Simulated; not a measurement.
Consider Gd2InNi2, space group Cmmm.

```xyz
5
Lattice="1.9371 -7.1198 0.0000 1.9371 7.1198 0.0000 0.0000 0.0000 3.7626" Properties=species:S:1:pos:R:3 pbc="T T T"
Gd    1.9371    1.9511    1.8813
Gd    1.9371   -1.9511    1.8813
In    0.0000    0.0000    0.0000
Ni    1.9371    4.2674    0.0000
Ni    1.9371   -4.2674    0.0000
```

Level of theory: PBE with U = 4.8 eV on Gd f; plane-wave spin-polarised DFT, collinear, default PAW files, self-consistent single point. Run with cutoff 420 eV, 12×12×12 k-mesh, Fermi-Dirac occupations, smearing width 0.15 eV, search for lower states off, initial order antiferro +--+, supercell matrix ([1, 0, 0], [0, 1, 0], [0, 0, 1]), start orbitals atoms, PAW set soft 2, starting moments 7 -7 0 -1 1 μB. Functional: PBE with U = 4.8 eV on Gd f. This is not the lowest state: the start «antiferro q=(1/2,1/2,1/2) +−+−+−+−» had converged 1.5 meV an atom lower before its run was cut in a later stage, so the results are those of an excited state. The cell is a computed entry of a database, at its computed volume; whether it is the phase that this substance takes at low temperature was not checked, so the results belong to this structure alone. The program's own search for lower states was off in the run that this rests on. The 4f shell is half filled, so it carries no orbital moment to first order.

Predict the site moment.

By Hund's rule a half-filled 4f shell holds seven parallel spins, so Gd carries about 7 μB. Opposed moments of equal size cancel, so the cell has no net moment. Symmetry leaves 3 kinds of site among the 5 atoms, and equivalent atoms carry values of equal size. Of the site moment by atom, the largest in size is 7.06 μB, on Gd1.

Site moment by atom:

```
atom  site moment (μB)
 Gd1              7.06
 Gd2             -7.06
 In3              0.00
 Ni4              0.05
 Ni5             -0.05
```

Cost of the run (SCF, PBE+U, spin-polarised, Gd2InNi2, 5 atoms, k-mesh 12×12×12, cutoff 420 eV): 5.8 min of wall time on 4 threads of Arm Neoverse V1, shared host.

[Logs and program files are shortened in this print: banners, set-up blocks, solver, clock and traceback lines can be left out without a mark of their own.]

[Logs are printed without paths, hosts, clocks, repeated set-up lines and the standing remarks that a program may print on its own settings, such as how far it seeks lower states.]

[Hosts, paths, dates, database ids (printed as entryN), source tags and the programs' standing remarks are cut or masked in the printed files.]

[Where a cell is said to come from a database of computed structures, the database is the Materials Project.]
